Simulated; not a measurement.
# Bands, cutoff and cost in G0W0 for SnPS3 (Pc)

How do accuracy and time trade against each other in G0W0 on SnPS3 (Pc)?

Main program and level: unnamed code; G0W0 on LDA, plane waves, PAW.

This is a report of a sequence of runs, with most program output left out.

## Step 1: Starting point

Symmetry: Pc, No. 7, monoclinic system. The conventional cell has a = 6.513 Å, b = 7.488 Å, c = 11.310 Å, α = 90.00°, β = 124.00°, γ = 90.00°. Sn has 6 S at 2.88 to 3.17 Å nearest. Sn has 5 S at 2.80 to 3.05 Å nearest. P has 3 S at 2.01 to 2.03 Å and 1 P at 2.20 Å nearest. P has 3 S at 2.02 to 2.04 Å and 1 P at 2.20 Å nearest. S has 1 P at 2.02 Å and 2 Sn at 2.83 to 3.08 Å nearest. Nearest to S lie 1 P at 2.02 Å and 2 Sn at 2.88 to 3.17 Å. Farther neighbours and most contacts between anions are not listed.

The cell and positions come from the Crystallography Open Database and are kept as given unless a step says otherwise.

## Step 2: 742 empty bands, screening to 80 eV

Now the one-shot GW correction: screening in the RPA, then the self-energy of the levels asked for. This step takes hard PAW files.

File input.yaml:

```yaml
crystal:
  lattice:
    - [6.513, 0.0, 0.0]
    - [0.0, 7.488, 0.0]
    - [-6.3247841141, 0.0, 9.3761110691]
  atoms:
    - { symbol: Sn, position: [0.8046, 0.3856, 0.527] }
    - { symbol: Sn, position: [0.8046, 0.6144, 0.027] }
    - { symbol: Sn, position: [0.2409, 0.1245, 0.0279] }
    - { symbol: Sn, position: [0.2409, 0.8755, 0.5279] }
    - { symbol: P, position: [0.8728, 0.8608, 0.6836] }
    - { symbol: P, position: [0.8728, 0.1392, 0.1836] }
    - { symbol: P, position: [0.1266, 0.6447, 0.8174] }
    - { symbol: P, position: [0.1266, 0.3553, 0.3174] }
    - { symbol: S, position: [0.1021, 0.0517, 0.6942] }
    - { symbol: S, position: [0.1021, 0.9483, 0.1942] }
    - { symbol: S, position: [0.9025, 0.448, 0.805] }
    - { symbol: S, position: [0.9025, 0.552, 0.305] }
    - { symbol: S, position: [0.7038, 0.9462, 0.7788] }
    - { symbol: S, position: [0.7038, 0.0538, 0.2788] }
    - { symbol: S, position: [0.3652, 0.7437, 0.0149] }
    - { symbol: S, position: [0.3652, 0.2563, 0.5149] }
    - { symbol: S, position: [0.6407, 0.7511, 0.4898] }
    - { symbol: S, position: [0.6407, 0.2489, 0.9898] }
    - { symbol: S, position: [0.2859, 0.5633, 0.7147] }
    - { symbol: S, position: [0.2859, 0.4367, 0.2147] }
kpoints:
  mp_grid: { grid: [4, 2, 2] }
hamiltonian:
  xc: lda
  pseudopotentials: { kind: paw, source: dft }
scf:
  occupations: { method: fixed }
gw:
  n_empty_bands: 742
  ecut_chi: 80.0
  qp_bands: [v4, c4]
  qp_kpoints: band_edges
  screening: { model: contour_deformation }
```

The run is started by

```sh
$ dft run input.yaml --threads 16 --pin off --max-ram 92160MiB --backend cuda --events-out ev --progress --plain --runs-dir out --devices 1 --max-vram 157GiB
```

Wall time 40 s (1 × NVIDIA GB200 with 16 threads of Arm Neoverse V2, shared host); peak memory 6.8 GiB; 1.9 min of CPU time.

Numbers from this step:

| Property | Result |
| --- | --- |
| bands summed | 832 |
| RPA ε∞ on this mesh (eigenvalues) | 8.042, 8.762, 9.269 |
| plane waves in the screening matrix | 735 |
| q-points in the mesh | 16 |
| G0W0 gap on the mesh | 2.455 eV |
| k of the valence top | 0, -0.5, 0 |
| k of the conduction bottom | -0.5, 0, 0 |
| starting gap on the mesh | 1.799 eV |
| Z at the valence top | 0.7514 |
| Z at the conduction bottom | 0.7749 |
| least direct G0W0 gap on the computed points | 2.600 eV |

The gap on the mesh goes from 1.80 eV to 2.45 eV, a correction of +0.66 eV. Between the two edge states, bare exchange in place of the xc potential would open the gap by 5.49 eV, and correlation takes back 4.84 eV.

## Step 3: 1539 empty bands, screening to 130 eV

Another rung: the empty bands reach about as high as the screening cutoff, so the two stay in balance.

input.yaml, as its differences from that of step 2:

```diff
@@ -34,4 +34,4 @@
 gw:
-  n_empty_bands: 742
-  ecut_chi: 80.0
+  n_empty_bands: 1539
+  ecut_chi: 130.0
   qp_bands: [v4, c4]
```

Run time: 1.9 min. Hardware: 1 × NVIDIA GB200 with 16 threads; peak memory 12 GiB; 6.8 min of CPU time.

Numbers from this step:

```
bands summed                                 : 1629
RPA ε∞ on this mesh (eigenvalues)            : 8.005, 8.729, 9.235
plane waves in the screening matrix          : 1537
q-points in the mesh                         : 16
G0W0 gap on the mesh                         : 2.528 eV
k of the valence top                         : 0, -0.5, 0
k of the conduction bottom                   : -0.5, 0, 0
starting gap on the mesh                     : 1.799 eV
Z at the valence top                         : 0.7485
Z at the conduction bottom                   : 0.7733
least direct G0W0 gap on the computed points : 2.670 eV
```

Against the run with 4×2×2 mesh, 742 empty bands, screening to 80 eV, hard PAW files, the gap moves by +0.07 eV.

## Step 4: 2936 empty bands, screening to 200 eV

input.yaml, as its differences from that of step 3:

```diff
@@ -34,4 +34,4 @@
 gw:
-  n_empty_bands: 1539
-  ecut_chi: 130.0
+  n_empty_bands: 2936
+  ecut_chi: 200.0
   qp_bands: [v4, c4]
```

It took 6 min on 1 × NVIDIA GB200 with 16 threads; peak memory 27 GiB; 14 min of CPU time.

Numbers from this step:

* bands summed: 3026
* RPA ε∞ on this mesh (eigenvalues): 8.002, 8.726, 9.232
* plane waves in the screening matrix: 2947
* G0W0 gap on the mesh: 2.583 eV
* k of the valence top: 0, -0.5, 0
* k of the conduction bottom: -0.5, 0, 0
* starting gap on the mesh: 1.799 eV
* least direct G0W0 gap on the computed points: 2.723 eV

Against the run with 4×2×2 mesh, 1539 empty bands, screening to 130 eV, hard PAW files, the gap moves by +0.05 eV.

## Step 5: Changing the k mesh: 4×4×2 mesh, 742 empty bands, screening to 80 eV, hard PAW files

Only the mesh changes. It samples the long-range screening, which converges on its own terms. Bands and cutoff differ from the step before, so it is read against an earlier run that matches them.

input.yaml, as its differences from that of step 4:

```diff
@@ -27,3 +27,3 @@
 kpoints:
-  mp_grid: { grid: [4, 2, 2] }
+  mp_grid: { grid: [4, 4, 2] }
 hamiltonian:
@@ -34,4 +34,4 @@
 gw:
-  n_empty_bands: 2936
-  ecut_chi: 200.0
+  n_empty_bands: 742
+  ecut_chi: 80.0
   qp_bands: [v4, c4]
```

The job ended after 93 s (1 × NVIDIA GB200 with 16 threads; peak memory 7.9 GiB).

This step gave:

- bands summed: 832
- RPA ε∞ on this mesh (eigenvalues): 8.324, 8.784, 9.347
- plane waves in the screening matrix: 735
- G0W0 gap on the mesh: 2.335 eV
- k of the valence top: 0, 0.25, 0
- k of the conduction bottom: -0.5, 0.25, 0
- starting gap on the mesh: 1.699 eV
- least direct G0W0 gap on the computed points: 2.588 eV

Against the run with 4×2×2 mesh, 742 empty bands, screening to 80 eV, hard PAW files, the gap moves by −0.12 eV, while the start moved by −0.10 eV. A band edge is found at another k point on this mesh.

## Step 6: The runs together

Times are wall times on 1 × NVIDIA GB200 with 16 threads of Arm Neoverse V2, shared host, good to a factor of about two.

```tsv
mesh	files	frequency	bands summed	cutoff (eV)	start (eV)	G0W0 (eV)	time	host memory (GiB)
4×2×2	hard PAW	contour deformation	832	80	1.799	2.455	40 s	6.8
4×2×2	hard PAW	contour deformation	1629	130	1.799	2.528	1.9 min	12
4×2×2	hard PAW	contour deformation	3026	200	1.799	2.583	6 min	27
4×4×2	hard PAW	contour deformation	832	80	1.699	2.335	93 s	7.9
```

How the two edges are built up, in eV (the quasiparticle level is the starting level plus Σx plus Σc less Vxc):

```tsv
run	edge	start	Σx	Σc	Vxc	Z	QP
832 bands	valence top	6.12	-17.07	1.38	-15.60	0.75	6.04
832 bands	conduction bottom	7.92	-8.64	-3.46	-12.67	0.77	8.49
1629 bands	valence top	6.12	-17.07	1.14	-15.60	0.75	5.79
1629 bands	conduction bottom	7.92	-8.64	-3.63	-12.67	0.77	8.32
3026 bands	valence top	6.12	-17.07	1.00	-15.60	0.75	5.65
3026 bands	conduction bottom	7.92	-8.64	-3.71	-12.67	0.77	8.24
```

## Step 7: Summary of results

```yaml
832_bands_80_ev: 2.455 eV
1629_bands_130_ev: 2.528 eV
3026_bands_200_ev: 2.583 eV
estimated_limit_in_bands_and_cutoff: 2.65 eV
mesh_and_start: 4×2×2, LDA
```

In words: A line in one over the bands through the two highest rungs gives 2.65 eV, +0.06 eV from the top rung; the pair below gives 2.61 eV, so the estimate is still climbing. The rungs stand 0.19 eV (832 bands), 0.12 eV (1629 bands) and 0.06 eV (3026 bands) from it. From 832 to 3026 bands the gap moves by +0.13 eV while the time grows 8.9-fold. Σc changes by −0.38 eV at the valence top and −0.25 eV at the conduction bottom, so the levels themselves move more than the gap between them. On the 4×4×2 mesh in place of 4×2×2 the gap differs by −0.12 eV, of which −0.10 eV is already in the start. The cheapest rung within 0.1 eV of this estimate is that with 3026 bands (6 min). The 4×2×2 mesh misses a band edge: on 4×4×2 the LDA gap is 1.70 eV, so these values are not the fundamental gap, which lies some 0.10 eV lower. The 4×2×2 mesh is coarse for this cell (its supercell is 15 Å along the shortest edge). The RPA ε∞ on it, from the LDA start, is 8.00, 8.73 and 9.23; such meshes misread the long-range screening, most where the gap is narrow. The many-body steps are scalar-relativistic: spin-orbit coupling is not in them.

[Paths, hosts, dates, memory and timing lines, banners, echoed tables and standing remarks are left out of the program output.]

[Logs are printed without paths, hosts, clocks, repeated set-up lines and the standing remarks that a program may print on its own settings, such as how far it seeks lower states.]

[Runs of the session that timed out or met a known fault of the program may be left out.]

[Cells called generated may have been cut or substituted from an entry of the Crystallography Open Database or the Materials Project.]

[Hosts, paths, dates, database ids (printed as entryN), source tags and the programs' standing remarks are cut or masked in the printed files.]
